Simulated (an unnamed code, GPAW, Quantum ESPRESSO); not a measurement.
# Bands by layer and vacuum level of monolayer H-TaSe2, part 7 of 9

Aim: the bands that angle-resolved photoemission would see on monolayer H-TaSe2, and the vacuum level. The plain 1×1 cell leaves out the charge-density wave that the real sheet forms. Spin–orbit coupling is left out of the bands unless a step names it.

From the literature, measured:
- Band energy, second non-dispersive CDW state, below Fermi level: 0.9 eV (ARPES; MBE monolayer on bilayer graphene; Weak non-dispersive feature seen near graphene K point, overlapping graphene pi bands; charge-density-wave phase on a substrate.). “Controlling structure and interfacial interaction of monolayer TaSe2 on bilayer graphene”, 2024, arxiv:2407.19207.
- Band energy, upper non-dispersive band, below Fermi level: 0.3 eV (ARPES; MBE-grown monolayer on bilayer graphene; 10 K; Weak non-dispersive state, seen in the graphene K-point spectrum and overlapping graphene pi bands; charge density wave phase). “Controlling structure and interfacial interaction of monolayer TaSe2 on bilayer graphene”, 2024, pmc:11018566.

unnamed code, Quantum ESPRESSO 7.5 and GPAW 26.7.0; DFT, LDA, plane-wave PAW, default files, scalar-relativistic (the session's first sound run).

So far, work function, upper face (eV): step 3 (relaxing the atoms, LDA) 5.60; step 4 (layer-resolved bands, DOS and potential, LDA) 5.60; step 6 (Quantum ESPRESSO: planar potential) 5.61.

## Step 9: GPAW, plane waves

This step: DFT, LDA, PAW datasets of GPAW, plane waves, scalar-relativistic (GPAW 26.7.0).

GPAW, with its own PAW datasets and plane waves, is a further check on the main run's cell.

run.py

```python
import json
import numpy as np
from ase import Atoms
from ase.parallel import paropen
from gpaw import GPAW, PW, FermiDirac, Mixer, MixerDif, setup_paths

atoms = Atoms(['Se', 'Ta', 'Se'],
              cell=[[3.361257, -0.0, 0.0], [-1.680629, 2.910934, -0.0], [0.0, -0.0, 18.330276]],
              scaled_positions=[[0.333333, 0.666667, 0.59073], [0.666667, 0.333333, 0.500027], [0.333333, 0.666667, 0.409324]],
              pbc=(True, True, True),
              magmoms=[0.0, -0.6, 0.0])
params = dict(mode=PW(420),
              xc='LDA',
              kpts={'size': (12, 12, 1), 'gamma': True},
              occupations=FermiDirac(0.05),
              nbands=-8,
              maxiter=200,
              txt='gs.txt',
              mixer=MixerDif(0.05, 8, 80))
atoms.calc = calc = GPAW(**params)
atoms.get_potential_energy()
ef = calc.get_fermi_level()
nk, ns = len(calc.get_ibz_k_points()), calc.get_number_of_spins()
out = dict(free=atoms.get_potential_energy(force_consistent=True), ef=ef, nel=calc.get_number_of_electrons(), cell=atoms.cell[:], frac=atoms.get_scaled_positions(wrap=False),
           eig=[[calc.get_eigenvalues(k, s) for k in range(nk)] for s in range(ns)], forces=atoms.get_forces(apply_constraint=False), moments=atoms.get_magnetic_moments())
out['v'] = calc.get_electrostatic_potential().mean(axis=(0, 1))
out['site_potential'] = calc.get_atomic_electrostatic_potentials()
dos = calc.dos(shift_fermi_level=False)
e = ef + np.arange(-30, 12, 0.05)
out['e'], out['dos'] = e - ef, dos.raw_dos(e, width=0.15)
kpts = [[0.333333, 0.333333, 0.0], [0.316667, 0.316667, 0.0], [0.3, 0.3, 0.0], [0.283333, 0.283333, 0.0], ..., [0.35, 0.3, 0.0]]  # list cut here
bands = calc.fixed_density(kpts=kpts, symmetry='off', txt='bands.txt', convergence={'bands': -2})
out['band_e'] = [[bands.get_eigenvalues(k, s) for k in range(len(kpts))] for s in range(ns)]
bands.write('bands.gpw', mode='all')
with paropen('out.json', 'w') as f:
    json.dump(out, f, default=lambda a: a.tolist())
```

Started as:

```console
$ OMP_NUM_THREADS=1 mpirun -n 8 gpaw python run.py > run.log
```

Numbers of over 12 decimals in the logs are rounded to 6 here.

Output:

```text
__  _  _
 | _ |_)|_||  |
 |__||  | ||/\| - 26.7.0

units:  Angstrom and eV
cores:  8
OpenMP: True

Versions:

Paths:

Git-hashes:

OMP_NUM_THREADS: 1

Environment variables:
  GPAW_CPUPY:          False
  GPAW_DEBUG:          False
  GPAW_MPI_BACKEND:    cgpaw
  GPAW_MPI_OPTIONS:    None
  GPAW_NO_C_EXTENSION: False
  GPAW_NO_GPU_MPI:     False
  GPAW_TRACE:          False
  GPAW_USE_GPUS:       False

Input parameters:
  mode=PW(ecut=420.0),
  kpts=MonkhorstPack(size=(12, 12, 1), gamma=True),
  maxiter=200,
  mixer=Pulay(name='pulay', nmaxold=8, beta=0.05, weight=80, sigma=0.015, g_ss=None),
  nbands=-8,
  occupations=Occupations(name='fermi-dirac', width=0.05, fixmagmom=False),
  xc=XC(name='LDA')

Diagonalizing LCAO Hamiltonian
Converting LCAO to pw mode

        Se

           Ta

        Se

Atoms  # Å, Bohr magnetons
|   | symbol |         x |        y |         z |    initial magnetic moments |
|---|--------|-----------|----------|-----------|-----------------------------|
| 0 |     Se | -0.000002 | 1.940624 | 10.828244 | ( 0.0000,  0.0000,  0.0000) |
| 1 |     Ta |  1.680630 | 0.970310 |  9.165633 | ( 0.0000,  0.0000, -0.6000) |
| 2 |     Se | -0.000002 | 1.940624 |  7.503022 | ( 0.0000,  0.0000,  0.0000) |

Unit cell  # Å
| periodic |         x |         y |         z |   lengths |     angles |
|----------|-----------|-----------|-----------|-----------|------------|
|      yes |  3.361257 | -0.000000 |  0.000000 |  3.361257 |  90.000000 |
|      yes | -1.680629 |  2.910934 | -0.000000 |  3.361257 |  90.000000 |
|      yes |  0.000000 | -0.000000 | 18.330276 | 18.330276 | 120.000007 |

Number of symmetries: 1
Symmetry operations  # r_c * U_cc + t_c -> r_c
|   | kind |            matrix            |
|---|------|------------------------------|
| 0 |  E   |  1, 0, 0,  0, 1, 0,  0, 0, 1 |

BZ-sampling:
  Number of BZ points: 144
  Number of IBZ points: 74

  Monkhorst-Pack size: [12, 12, 1]
  Monkhorst-Pack shift: [0.041667, 0.041667, 0.0]

K-points  # in reciprocal-cell coordinates
|     |                                coordinates |     weight |
|-----|--------------------------------------------|------------|
|   0 | ( -0.00000000,  -0.00000000,   0.00000000) | 0.00694444 |
|   1 | ( -0.00000000,   0.08333333,   0.00000000) | 0.01388889 |
|   2 | ( -0.00000000,   0.16666667,   0.00000000) | 0.01388889 |
|   3 | ( -0.00000000,   0.25000000,   0.00000000) | 0.01388889 |
|   4 | ( -0.00000000,   0.33333333,   0.00000000) | 0.01388889 |
|   5 | ( -0.00000000,   0.41666667,   0.00000000) | 0.01388889 |
|   6 | ( -0.00000000,   0.50000000,   0.00000000) | 0.00694444 |
|   7 | (  0.08333333,  -0.41666667,   0.00000000) | 0.01388889 |
|   8 | (  0.08333333,  -0.33333333,   0.00000000) | 0.01388889 |
|   9 | (  0.08333333,  -0.25000000,   0.00000000) | 0.01388889 |
| ... |                                            |            |
|  73 | (  0.50000000,   0.50000000,   0.00000000) | 0.00694444 |

Plane wave coefficients: 3540
Cutoff: 420.0 eV

Spin-components: 2 (collinear spins)
Bands:           21
Projectors:      16
Spin-degeneracy: 1
Datatype:        complex128

  Storage: CPU
  Wave functions: 175_490_112 bytes (21_936_264 per core)
  Projectors: 96_101_728 bytes (12_012_716 per core)

Parallelization:
  kpt:    8
  domain: 1
  band:   1

Density:
  Valence electrons: 25.0
  Components: 2
  Grid points: [16 16 90]
  Charge: 0.0  # |e|

Potential:
  Grid points: [16 16 90]

species:
  Se:
    name:    Selenium
    Z:       34.0
    valence: 6
    core:    28
    charge:  0.0  # [|e|]
    file:    Se.LDA.gz
    compensation charges:
      type: gauss
      rc: 0.27  # [Å]
      lmax: 2
    cutoffs:
      filter: 1.77  # [Å]
      core: 2.67  # [Å]
    projectors
    | kind |    occ | energy [eV] | rcut [Å] |
    |------|--------|-------------|----------|
    |   4s |  2.000 |     -17.472 |    0.847 |
    |   4p |  4.000 |      -6.656 |    1.005 |
    |    s |        |       9.739 |    0.847 |
    |    p |        |      20.555 |    1.005 |
    |    d |        |       0.000 |    0.847 |

    Using partial waves for Se as LCAO basis

  Ta:
    name:    Tantalum
    Z:       73.0
    valence: 13
    core:    60
    charge:  0.0  # [|e|]
    file:    Ta.LDA.gz
    compensation charges:
      type: gauss
      rc: 0.42  # [Å]
      lmax: 2
    cutoffs:
      filter: 2.36  # [Å]
      core: 3.45  # [Å]
    projectors
    | kind |    occ | energy [eV] | rcut [Å] |
    |------|--------|-------------|----------|
    |   5s |  2.000 |     -72.979 |    1.365 |
    |   6s |  2.000 |      -5.599 |    1.365 |
    |   5p |  6.000 |     -39.590 |    1.349 |
    |   6p |  0.000 |      -1.483 |    1.349 |
    |   5d |  3.000 |      -3.794 |    1.307 |
    |    d |        |      23.417 |    1.307 |

    Using partial waves for Ta as LCAO basis

Reference energy: -555956.666863  # eV

eigensolver:
  PPCG
  Converge bands: occupied
  niter=2

density mixing:
  Pulay-Mixer
  Linear mixing parameters: 0.05
  Old densities: 8
  Fourier metric: weight=80, sigma=0.015

occupation numbers:
  Fermi-Dirac:
    width: 0.0500  # eV

poisson solver:
  ecut: 3360.0  # eV

xc functional:
  name: None

convergence criteria:
- Maximum [total energy] change in last 3 cyles: 0.0005 eV / valence electron
- Maximum integral of absolute [dens]ity change: 0.0001 electrons / valence electron
- Maximum integral of absolute [eigenst]ate change: 4e-08 eV^2 / valence electron
maximum number of iterations: 200

SCF iterations
|iter     |      energy | eigst |  dens |  magmom |
|---------|-------------|-------|-------|---------|
|iter:   1|  -21.897744 | -0.01 |       |  -0.5990|
|iter:   2|  -21.847354 | -1.79 | -1.11 |  -0.5808|
|iter:   3|  -21.588298 | -1.49 | -1.14 |  -0.4167|
|iter:   4|  -21.586690 | -3.12 | -1.49 |  -0.4030|
|iter:   5|  -21.588020c| -2.98 | -1.52 |  -0.3047|
|iter:   6|  -21.587839c| -2.99 | -1.76 |  -0.2032|
|iter:   7|  -21.587335c| -4.03 | -2.17 |  -0.1992|
|iter:   8|  -21.589075c| -4.22 | -2.24 |  -0.1182|
|iter:   9|  -21.588988c| -4.96 | -2.52 |  -0.1178|
|iter:  10|  -21.589476c| -5.28 | -2.59 |  -0.0819|
|iter:  11|  -21.589686c| -5.68 | -2.79 |  -0.0622|
|iter:  12|  -21.589931c| -5.35 | -2.89 |  -0.0218|
|iter:  13|  -21.589961c| -5.99 | -3.34 |  -0.0077|
|iter:  14|  -21.589964c| -6.90 | -3.71 |  -0.0043|
|iter:  15|  -21.589965c| -7.50c| -3.86 |  -0.0037|
|iter:  16|  -21.589966c| -7.49c| -3.91 |  -0.0019|
|iter:  17|  -21.589966c| -8.12c| -4.21c|  -0.0017|

Converged in 17 steps
Energy contributions relative to reference atoms: (reference = -555956.666863)

Energy contributions:
  Kinetic:          32.705496
  Coulomb:         -31.874035
  Zero:             -0.376487
  External:          0.000000
  Xc:              -22.034744
  Entropy:          -0.020393
  Spinorbit:         0.000000
  ----------------------------
  Free energy:     -21.600162
  Extrapolated:    -21.589966

dipole moment: (-1.018383, 0.587990, 0.000128)  # |e|*Ang

Total magnetic moment: (0.000000, 0.000000, -0.001717)

Local magnetic moments
|        x |        y |         z |
|----------|----------|-----------|
| 0.000000 | 0.000000 | -0.000120 |  # Se   0
| 0.000000 | 0.000000 | -0.000670 |  # Ta   1
| 0.000000 | 0.000000 | -0.000120 |  # Se   2

Fermi level: -1.018
Eigenvalues  # (at kpt = [-0.000, -0.000, 0.000])
| band index |      eig [eV] | occ [0-1] |      eig [eV] | occ [0-1] |
|------------|---------------|-----------|---------------|-----------|
|          0 |       -68.669 |     1.000 |       -68.670 |     1.000 |
|        ... |               |           |               |           |
|          4 |       -15.341 |     1.000 |       -15.341 |     1.000 |
|          5 |       -14.042 |     1.000 |       -14.042 |     1.000 |
|          6 |        -6.692 |     1.000 |        -6.693 |     1.000 |
|          7 |        -2.892 |     1.000 |        -2.892 |     1.000 |
|          8 |        -2.892 |     1.000 |        -2.892 |     1.000 |
|          9 |        -2.734 |     1.000 |        -2.734 |     1.000 |
|         10 |        -1.724 |     1.000 |        -1.725 |     1.000 |
|         11 |        -1.724 |     1.000 |        -1.725 |     1.000 |
|         12 |        -0.445 |     0.000 |        -0.446 |     0.000 |
|         13 |         2.481 |     0.000 |         2.481 |     0.000 |
|         14 |         2.481 |     0.000 |         2.481 |     0.000 |
|         15 |         2.601 |     0.000 |         2.601 |     0.000 |
|         16 |         2.601 |     0.000 |         2.601 |     0.000 |
|         17 |         3.459 |     0.000 |         3.459 |     0.000 |
|         18 |         4.332 |     0.000 |         4.332 |     0.000 |
|         19 |         4.386 |     0.000 |         4.386 |     0.000 |
|         20 |         5.331 |     0.000 |         5.331 |     0.000 |

No gap
No difference between direct/indirect transitions

Forces  # eV/Ang
|        x |        y |        z |
|----------|----------|----------|
|  0.00003 | -0.00001 |  0.10039 |  # Se   0
| -0.00005 |  0.00003 | -0.00004 |  # Ta   1
|  0.00003 | -0.00001 | -0.10045 |  # Se   2

```

This step gave:

* free energy: -21.60 eV
* Fermi energy: -1.018 eV
* site moments: 0, -0.001, 0 μB
* absolute magnetization: 0 μB
* work function, upper face: 5.610 eV
* work function, lower face: 5.610 eV
* DOS at the Fermi level: 2.559 states/eV/cell

A(k,E), total, spin up over k along the path and E. Zero: Fermi level.

Ten even steps from '0' (0.01 eV⁻¹) to '9' (3.29 eV⁻¹), each cell a mean:
```
024441236731013666763100002420
430014442000000011100000000034
000000000000000000000000000000
000000000000000000000000000000
310000000011111000000000000013
234200013444444431000000013432
000344442000000014310112442000
000001234458885311256887200000
000244432453235777764212410000
344312457756765587545544585443
110033133489899511354211123112
322533445530002551002444446533
568643433200000144200000012565
465534232000000014342344444554
421276520000000001468421111024
545424530000000001421344444335
565431024200000143133000011575
000000000244444300002432244200
000000000000100000000023210000
000000000000000000000000000000
000000000000000000000000000000
000000000000000000000000000000
```
Columns: k along the path (Å⁻¹) from 0 to 2.95; rows upwards: E (eV) from -7.7 to 3.07.

Peaks of A(k,E) at the labelled points: for each region the eleven nearest the zero at most, each over 6 % of that point's highest, and the highest may be left out; weight and spread sum the levels within three half widths or 0.3 eV, so near peaks share levels. Peaks of the spectral function, the first 40 of 55 rows:

```
point  weight on  E (eV)  A (1/eV)  weight near the peak  rms spread of levels (eV)
    K      total   -4.82     9.133                     4                      0.065
    K      total   -4.76     9.159                     4                      0.065
    K      total   -3.92     6.763                     2                          0
    K      total    -3.3     6.857                     2                          0
    K      total   -2.82      6.72                     2                          0
    K      total   -1.76     6.491                     2                          0
    K      total    0.72     6.376                     2                          0
    K      total     2.4     6.427                     2                          0
    K        top   -4.76     2.933                 1.258                      0.065
    K        top   -3.92     2.104                 0.623                          0
    K        top    -3.3     1.857                 0.527                          0
    K        top   -2.82     2.764                 0.841                          0
    K        top   -1.76      1.99                 0.612                          0
    K        top    0.72     0.853                 0.266                          0
    K        top     2.4      0.35                 0.105                          0
    K     middle   -4.84     0.796                 0.309                      0.062
    K     middle   -3.92     0.975                 0.286                          0
    K     middle    -3.3      1.94                 0.599                          0
    K     middle   -1.76     0.781                 0.239                          0
    K     middle    0.72     3.687                 1.161                          0
    K     middle     2.4     3.997                 1.251                          0
    Γ      total   -5.68     6.368                     2                          0
    Γ      total   -1.86     14.68                     6                      0.074
    Γ      total    -0.7     12.89                     4                          0
    Γ      total    0.58     6.473                     2                          0
    Γ        top   -5.68     1.483                 0.466                          0
    Γ        top   -1.86     2.768                 1.323                      0.079
    Γ        top   -1.74     2.795                 1.323                      0.079
    Γ        top    -0.7      3.36                 1.044                          0
    Γ        top    0.58     1.612                 0.497                          0
    Γ     middle   -5.68     2.461                 0.774                          0
    Γ     middle   -1.88     5.459                 1.801                      0.039
    Γ     middle    -0.7     1.826                 0.559                          0
    Γ     middle    0.58     1.315                 0.407                          0
    M      total   -5.82     6.433                     2                          0
    M      total   -4.56     6.512                     2                          0
    M      total   -3.68     6.527                     2                          0
    M      total    -2.5     6.534                     2                          0
    M      total    -1.6     6.562                     2                          0
    M      total    -0.7      7.02                     2                          0
```

From the Fermi level. Planar mean, electrostatic potential against z:

```
z (Å)  planar mean, electrostatic potential (eV)
    0                                       5.61
    1                                       5.61
    2                                       5.61
    3                                       5.61
    4                                       5.61
    5                                       5.58
    6                                       5.06
    7                                      -5.16
    8                                      -7.87
    9                                      -18.4
   10                                      -5.35
   11                                      -16.2
   12                                       4.07
   13                                       5.54
   14                                       5.61
   15                                       5.61
   16                                       5.61
   17                                       5.61
   18                                       5.61
```

The DOS has structure finer than the step of the table below, so its rows give means over 1 eV, whole bins alone (the curve runs from -15.6 to 5.1 eV). Peaks (eV: height): -12.4: 4.58, -3.6: 3.77, -2.8: 3.86, -1.4: 5.49, -0.1: 2.75, 2.7: 2.96, 3.3: 5.09.

Table of DOS by E, zero at the Fermi level; means over each step:

```
E (eV)  DOS (states/eV/cell)
   -15               0.00140
   -14                 0.474
   -13                  1.85
   -12                  1.67
   -11                     0
   -10                     0
    -9                     0
    -8                     0
    -7                     0
    -6                 0.361
    -5                  2.08
    -4                  2.45
    -3                  2.10
    -2                  2.46
    -1                  2.63
     0                  1.75
     1                 0.168
     2                 0.130
     3                  3.33
     4                  2.81
```

(Part 7 of 9 ends here.)

[Logs are printed without paths, hosts, clocks, repeated set-up lines and the standing remarks that a program may print on its own settings, such as how far it seeks lower states.]

[Hosts, paths, dates, database ids (printed as entryN), source tags and the programs' standing remarks are cut or masked in the printed files.]

[Maps of the electrostatic potential energy from the unnamed code leave out the sawtooth potential of an applied field or a dipole correction, so their vacuum need not be flat; work functions include it.]
